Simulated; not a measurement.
# Sc with a Sc vacancy: unfolded bands, part 2 of 2

Wanted: the spectral function A(k,E) of Sc with a Sc vacancy along the parent's path.

DFT, PBE, plane-wave PAW, default files, scalar-relativistic.

So far. Step 2 (The host crystal): The run ends at a pressure of -0.80 GPa.

## Step 4: Effective bands (continued)

The DOS has structure finer than the step of the table below, so its rows give means over 1 eV, whole bins alone (the curve runs from -30.0 to 1.02 eV). Peaks (eV: height): total -28.2: 212; Sc 3d -0.3: 28.6; Sc 4s -3.5: 4.08, -3.0: 4.47, -2.4: 4.63, -1.7: 5.26; Sc 4p* 0.0: 3.34; Sc 3p -28.2: 211.

* holds the states left over by the projection beside any projected weight of its own. Table of DOS by E, zero at the Fermi level; means over each step; values in states/eV/cell:

```csv
E (eV),total,Sc 3d,Sc 4s,Sc 4p*,Sc 3p
-29,0.298,0.00112,0.00118,0,0.296
-28,89.7,0.251,0.257,0,89.2
-27,0.0180,4.2e-5,3.4e-5,0,0.0179
-26,0,0,0,0,0
-25,0,0,0,0,0
-24,0,0,0,0,0
-23,0,0,0,0,0
-22,0,0,0,0,0
-21,0,0,0,0,0
-20,0,0,0,0,0
-19,0,0,0,0,0
-18,0,0,0,0,0
-17,0,0,0,0,0
-16,0,0,0,0,0
-15,0,0,0,0,0
-14,0,0,0,0,0
-13,0,0,0,0,0
-12,0,0,0,0,0
-11,0,0,0,0,0
-10,0,0,0,0,0
-9,0,0,0,0,0
-8,0,0,0,0,0
-7,0,0,0,0,0
-6,0,0,0,0,0
-5,0.463,0.00200,0.458,0.00276,0
-4,2.35,0.0662,2.25,0.0374,0
-3,4.06,0.480,3.48,0.102,0
-2,7.90,3.01,4.62,0.272,0
-1,15.9,12.1,3.03,0.765,0
0,27.0,23.4,1.03,2.51,0
```

Simulated valence spectra by photon energy, shown to 13 eV, since a deeper line would dwarf them at some energies; the 100 % can be that line's tail at the edge; this run's widths, added to any smearing of the DOS itself: Gaussian 0.35 eV, Lorentzian 0.05 eV plus 0.08 an eV of depth. Intensity against binding energy, zero at the Fermi level; values in % of the maximum within 13 eV:

```csv
binding energy (eV),21.2 eV,100 eV,1486.7 eV,8047.8 eV
-1,0.778,0.884,5.27,1.98
0,55.4,55.5,55.3,18.2
1,49.1,49.4,90.6,69.6
2,12.9,13.4,86.1,93.0
3,3.32,3.77,62.4,70.6
4,1.13,1.48,41.0,44.9
5,0.323,0.534,15.0,12.3
6,0.122,0.307,8.13,3.20
7,0.0763,0.273,7.96,2.36
8,0.0535,0.269,8.42,2.17
9,0.0398,0.277,9.13,2.19
10,0.0309,0.295,10.0,2.30
11,0.0247,0.320,11.2,2.49
12,-,0.352,12.5,2.74
```

Maxima picked by a test of local sharpness, so broad peaks and shoulders can be missing; peaks within 0.45 eV of a curve's cut are left out. Valence peaks, by row:

```csv
photon energy (eV),binding energy (eV),height (% of the maximum within 13 eV),main shell,its share (%)
21.2,0.3,100,Sc 3d,99.46
100,28.1,63.22,Sc 3p,99.49
100,0.3,100,Sc 3d,99.13
1487,28.1,2368,Sc 3p,99.94
1487,1.5,100,Sc 4s,76.12
1487,0.3,95.25,Sc 3d,66.18
8048,28.1,495.6,Sc 3p,99.7
8048,1.65,100,Sc 4s,98.26
```

The intensity, Sc L-alpha has structure finer than the step of the table below, so its rows give means over 1 eV, whole bins alone (the curve runs from -30.0 to 1.43 eV). Peaks (eV: height): -0.4: 99.7.

Shapes are the site's partial DOS without matrix elements, which overweights lines from ligand s bands. Intensity, Sc L-alpha against emission energy less the core level's binding energy, zero at the Fermi level; means over each step:

```csv
emission energy less the core level's binding energy (eV),"intensity, Sc L-alpha (% of the unpolarised maximum)"
-29,0.253
-28,0.334
-27,0.206
-26,0.102
-25,0.0591
-24,0.0408
-23,0.0320
-22,0.0276
-21,0.0255
-20,0.0249
-19,0.0252
-18,0.0263
-17,0.0281
-16,0.0308
-15,0.0343
-14,0.0388
-13,0.0448
-12,0.0527
-11,0.0632
-10,0.0776
-9,0.0980
-8,0.128
-7,0.177
-6,0.262
-5,0.460
-4,1.18
-3,4.22
-2,18.5
-1,62.2
0,60.1
```

Sums over each group's atoms; left-over states aren't shared out by site. Site centres, by row:

```csv
group,element,shell,occupied states,centre of occupied part (eV),centre up to the window's top (eV)
Sc1,Sc,4s,1.978,-2.762,-2.556
Sc1,Sc,3p,11.93,-28.18,-28.18
Sc1,Sc,3d,3.749,-0.9563,-0.2214
Sc3,Sc,4s,3.943,-2.783,-2.576
Sc3,Sc,3p,23.86,-28.17,-28.17
Sc3,Sc,3d,7.537,-1.003,-0.2393
Sc5,Sc,4s,1.936,-2.928,-2.689
Sc5,Sc,3p,11.93,-27.99,-27.99
Sc5,Sc,3d,3.871,-1.035,-0.3215
Sc9,Sc,4s,0.9433,-2.932,-2.724
Sc9,Sc,3p,5.962,-27.8,-27.8
Sc9,Sc,3d,1.958,-1.007,-0.4846
Sc10,Sc,4s,1.954,-2.801,-2.591
Sc10,Sc,3p,11.93,-28.17,-28.17
Sc10,Sc,3d,3.778,-0.9924,-0.2674
Sc11,Sc,4s,1.963,-2.805,-2.611
Sc11,Sc,3p,11.93,-28.13,-28.13
Sc11,Sc,3d,3.798,-1.006,-0.2861
Sc12,Sc,4s,1.957,-2.795,-2.625
Sc12,Sc,3p,11.93,-28.16,-28.16
Sc12,Sc,3d,3.757,-0.9947,-0.2674
```

ELF in the ab plane at fractional z = 0.500, through the centre, with atoms of Sc within 0.45 Å of it. It is the smooth field of the valence electrons, not physical close to the nuclei.

Values, 12 rows by 16 columns, each cell a mean:
```
0.67 0.53 0.22 0.19 0.46 0.47 0.23 0.25 0.27 0.23 0.64 0.31 0.63 0.31 0.26 0.62
0.43 0.37 0.44 0.43 0.35 0.30 0.39 0.62 0.63 0.27 0.32 0.50 0.43 0.22 0.44 0.57
0.38 0.28 0.48 0.70 0.73 0.63 0.50 0.54 0.69 0.68 0.42 0.20 0.20 0.46 0.73 0.67
0.50 0.35 0.42 0.59 0.62 0.47 0.28 0.27 0.48 0.65 0.46 0.18 0.17 0.22 0.41 0.61
0.36 0.34 0.32 0.36 0.37 0.31 0.29 0.39 0.55 0.50 0.18 0.44 0.62 0.61 0.31 0.17
0.19 0.26 0.24 0.23 0.25 0.30 0.44 0.64 0.73 0.56 0.17 0.57 0.45 0.50 0.55 0.09
0.24 0.27 0.24 0.21 0.23 0.29 0.42 0.59 0.67 0.59 0.25 0.19 0.46 0.48 0.22 0.11
0.39 0.35 0.29 0.25 0.25 0.29 0.35 0.37 0.36 0.38 0.41 0.37 0.31 0.29 0.31 0.36
0.37 0.41 0.34 0.23 0.20 0.28 0.44 0.47 0.37 0.35 0.50 0.68 0.74 0.69 0.53 0.39
0.39 0.44 0.23 0.10 0.16 0.14 0.27 0.65 0.71 0.60 0.54 0.58 0.65 0.61 0.43 0.32
0.62 0.49 0.15 0.45 0.62 0.61 0.31 0.35 0.65 0.42 0.21 0.19 0.18 0.27 0.43 0.54
0.76 0.54 0.16 0.58 0.45 0.48 0.53 0.15 0.26 0.20 0.57 0.61 0.55 0.16 0.35 0.69
```
Columns run along a (7.8 Å), rows up along b (7.8 Å). Atoms in or near the plane, at fractional coordinates: Sc at (0.30, 0.04), Sc at (0.79, 0.55), Sc at (0.71, 0.96).

Valence density in the ab plane at fractional z = 0.500, through the centre, with atoms of Sc within 0.45 Å of it. It is the smooth field of the valence electrons, not physical close to the nuclei.

Values in e/Å³, 12 rows by 16 columns, each cell a mean:
```
0.1 0.1 0.1 0.3 1.3 1.4 0.4 0.1 0.1 0.4 3.6 6.7 4.4 0.7 0.1 0.1
0.1 0.1 0.1 0.1 0.1 0.1 0.1 0.1 0.1 0.2 0.7 1.8 1.2 0.3 0.1 0.1
0.1 0.1 0.1 0.1 0.1 0.1 0.1 0.1 0.1 0.1 0.1 0.1 0.1 0.1 0.1 0.1
0.1 0.1 0.1 0.1 0.1 0.1 0.1 0.1 0.1 0.1 0.1 0.2 0.2 0.2 0.1 0.1
0.1 0.0 0.0 0.0 0.0 0.0 0.1 0.1 0.1 0.1 0.2 1.2 3.7 3.0 0.6 0.1
0.0 0.0 0.0 0.0 0.0 0.0 0.0 0.1 0.1 0.1 0.2 1.9 6.1 5.8 1.4 0.1
0.0 0.0 0.0 0.0 0.0 0.0 0.0 0.1 0.1 0.1 0.1 0.4 1.4 1.5 0.4 0.1
0.1 0.0 0.0 0.0 0.0 0.0 0.0 0.1 0.1 0.1 0.1 0.1 0.1 0.1 0.1 0.1
0.1 0.1 0.0 0.0 0.0 0.1 0.1 0.1 0.1 0.1 0.1 0.1 0.1 0.1 0.1 0.1
0.1 0.1 0.1 0.1 0.2 0.2 0.1 0.1 0.1 0.1 0.1 0.1 0.1 0.1 0.1 0.1
0.1 0.1 0.2 1.1 3.6 3.0 0.7 0.1 0.1 0.1 0.2 0.2 0.2 0.1 0.1 0.1
0.1 0.1 0.2 1.9 6.1 5.9 1.6 0.2 0.1 0.3 2.0 3.7 1.9 0.3 0.1 0.1
```
Columns run along a (7.8 Å), rows up along b (7.8 Å). Atoms in or near the plane, at fractional coordinates: Sc at (0.30, 0.04), Sc at (0.79, 0.55), Sc at (0.71, 0.96).

Electrostatic potential energy in the ab plane at fractional z = 0.500, through the centre, with atoms of Sc within 0.45 Å of it. With pseudopotentials it is smooth inside the atoms' cores, unlike the true potential.

Ten even steps from '_' (-48 eV) to '@' (13 eV), each cell a mean:
```
@@@@@@@@##++----**%%@@@@%%**..____::**%%@@@@
@@@@@@@@%%%%####%%%%@@@@%%**--____--##%%@@@@
@@@@@@@@@@@@@@%%@@@@@@@@@@%%**====**%%@@@@@@
@@@@@@@@@@@@@@@@@@@@@@@@@@@@%%####%%%%@@@@@@
@@@@@@@@@@@@@@@@@@@@@@@@@@@@@@@@@@@@@@@@@@@@
@@@@@@@@@@@@@@@@@@@@@@@@@@@@@@@@@@@@@@@@@@@@
@@@@@@@@@@@@@@@@@@@@@@@@@@@@@@%%%%%%%%%%@@@@
@@@@@@@@@@@@@@@@@@@@@@@@@@@@%%##**++**##%%@@
@@@@@@@@@@@@@@@@@@@@@@@@@@@@%%**::__..++##@@
@@@@@@@@@@@@@@@@@@@@@@@@@@@@%%++..____--##%%
@@@@@@@@@@@@@@@@@@@@@@@@@@@@%%**::____--##%%
@@@@@@@@@@@@@@@@@@@@@@@@@@@@@@##++----**##@@
@@@@@@@@@@@@@@@@@@@@@@@@@@@@@@%%%%####%%%%@@
@@@@@@@@@@@@@@@@@@@@@@@@@@@@@@@@@@@@@@@@@@@@
@@@@@@@@@@@@@@@@@@@@@@@@@@@@@@@@@@@@@@@@@@@@
@@@@@@@@@@@@@@@@@@@@@@@@@@@@@@@@@@@@@@@@@@@@
@@@@@@@@@@@@@@@@@@@@@@@@@@@@@@@@@@@@@@@@@@@@
@@@@@@@@%%%%%%%%%%@@@@@@@@@@@@@@@@@@@@@@@@@@
@@@@@@%%##**++**##%%@@@@@@@@@@@@@@@@@@@@@@@@
@@@@@@%%**::__..++%%@@@@@@%%%%%%%%%%@@@@@@@@
@@@@@@%%++..____--##%%@@@@##**++++##%%@@@@@@
@@@@@@%%**::____--##%%@@%%**--__..==##@@@@@@
```
Columns run along a (7.8 Å; values clipped at the 3rd and 97th percentile), rows up along b (7.8 Å). Atoms in or near the plane, at fractional coordinates: Sc at (0.30, 0.04), Sc at (0.79, 0.55), Sc at (0.71, 0.96).

Recipe: projected DOS times atomic cross section and asymmetry factor (linear light, 0° from the polarisation), occupied states only, Fermi edge at 77 K, a Lorentzian width of 0.05 eV growing by 0.08 eV per eV of binding energy, and a resolution of 0.35 eV. Curves are cut 10 eV under the photon energy, above any shell that the free atom's threshold puts out of reach, or at the lower edge of the window: 11.2 eV at 21.2 eV, 30 eV at 100 eV, 30 eV at 1486.7 eV and 30 eV at 8047.8 eV. A star in tables and legends marks shells that hold the states left over by the projection (1.5 % of the filled ones), a stand-in for orbitals that the files don't project on. Matrix elements of the solid and inelastic losses aren't modelled, nor non-dipole terms, which matter above 3 keV.

Share of each shell in the spectrum's area (%), by photon energy:

```csv
shell,21.2 eV,100 eV,1486.7 eV,8047.8 eV
Sc 4s,3.2,1.7,3.3,17.2
Sc 3p,0.0,59.7,95.5,82.6
Sc 3d,96.6,38.4,1.0,0.2
```

Cross sections used, in Mb an electron:

```csv
shell,21.2 eV,100 eV,1486.7 eV,8047.8 eV
Sc 4s,0.085,0.021,2.0e-4,4.0e-6
Sc 3p,-,0.22,0.0015,7.2e-6
Sc 3d,3.1,0.33,5.7e-5,4.6e-8
```

States with weight above 0.08 nearest the zero at Γ of the zone, within the window kept, -5.0 to 1.3 eV (levels that the program groups as degenerate share a row):

```csv
E (eV),"weight, total"
-4.96,0.98
-1.60,0.62
-1.50,0.22
0.56,0.83
1.21,0.18
```

States with weight above 0.08 nearest the zero at M of the zone, within the window kept, -5.0 to 1.3 eV (levels that the program groups as degenerate share a row):

```csv
E (eV),"weight, total"
-0.94,0.43
-0.89,0.40
-0.73,0.40
-0.65,0.09
-0.54,0.46
-0.20,0.41
-0.18,0.44
0.74,0.09
1.11,0.13
1.25,0.45
```

States with weight above 0.08 nearest the zero at K of the zone, within the window kept, -5.0 to 1.3 eV (levels that the program groups as degenerate share a row):

```csv
E (eV),"weight, total"
-1.04,0.09
-0.70,0.12
-0.56,0.72
-0.53,0.25
-0.50,0.85
-0.45,0.88
-0.32,0.51
-0.21,0.15
0.96,0.78
0.98,0.31
```

States with weight above 0.08 nearest the zero at A of the zone, within the window kept, -5.0 to 1.3 eV (levels that the program groups as degenerate share a row):

```csv
E (eV),"weight, total"
-3.58,0.99
-3.45,0.89
0.59,0.17
0.66,0.10
0.72,0.35
0.89,0.94
1.23,0.23
```

The largest force component on a free atom is 0.027 eV/Å, so the atoms are at rest for these settings too. At the Fermi level the DOS is 29.75 states/eV a cell, and on the broadened curves Sc 3d holds 85 % of the total there.

## Step 5: What came out

```yaml
least_gap_of_the_main_run_on_its_meshes_and_path: under 0.05 eV or none
weight_of_the_stored_levels_near_the_edges_6_ev_each_way_at_most_held_by_levels_of_under_half_a_state: 56 %, in 20.9 levels a point
strongest_listed_peak_within_13_ev_of_the_zero_at_1486p7_ev: 1.5 eV binding, mostly Sc 4s
strongest_listed_peak_within_13_ev_of_the_zero_at_21p2_ev: 0.3 eV binding, mostly Sc 3d
sc_3d_centre_of_the_filled_part: -1.00 eV (1.9 states an atom)
```

What this shows: In Sc with a Sc vacancy, 20 % of the unfolded weight of the stored levels near the edges (6 eV each way at most) lies in levels of weight 0.8 or more, which follow one band of the small cell, and 56 % in levels under 0.5; close or degenerate levels can share a band's weight without a visible splitting, and the cell has no clear gap on its mesh. At 21.2 eV the valence spectrum has its highest listed peak within 10.8 eV at 0.3 eV (Sc 3d). At 1486.7 eV the valence spectrum has its highest listed peaks within 13 eV at 0.3 eV (Sc 3d) and 1.5 eV (Sc 4s), and the deeper Sc 3p line at 28.1 eV is higher still (without the spin–orbit splitting that a measurement shows). The shell named is the one with most of the intensity, cross sections included, not always the one with most states there. In the main run, from 1486.7 eV towards hard X-rays the Sc 4s share grows by 14 points, as its cross section falls more slowly with photon energy than those of the shells it gains on. Point labels of the unfolded spectra are those of the small cell's ideal zone; band tables of other cells use their own zones, and a strained cell shifts the points a little. One cell of 15 atoms and one direction of each star were sampled; over many such cells the split levels would merge into broadened bands.

Wall times in the study that this comes from, which may hold more runs than are used here (PBE, Sc, cutoff 420 eV), all on 4 threads of Intel Xeon at 2.60GHz (Ice Lake), shared host:

| run | atoms | k-mesh | wall time |
| --- | --- | --- | --- |
| SCF | 2 | 12×12×4 | 0.58 s |
| relaxation of atoms | 15 | 4×4×4 | 26 s |
| SCF, states at listed k-points and DOS | 15 | 4×4×4 | 55 s |

[Logs are printed without paths, hosts, clocks, repeated set-up lines and the standing remarks that a program may print on its own settings, such as how far it seeks lower states.]

[Hosts, paths, dates, database ids (printed as entryN), source tags and the programs' standing remarks are cut or masked in the printed files.]

[Maps of the electrostatic potential energy from the program leave out the sawtooth potential of an applied field or a dipole correction, so their vacuum need not be flat; work functions include it.]
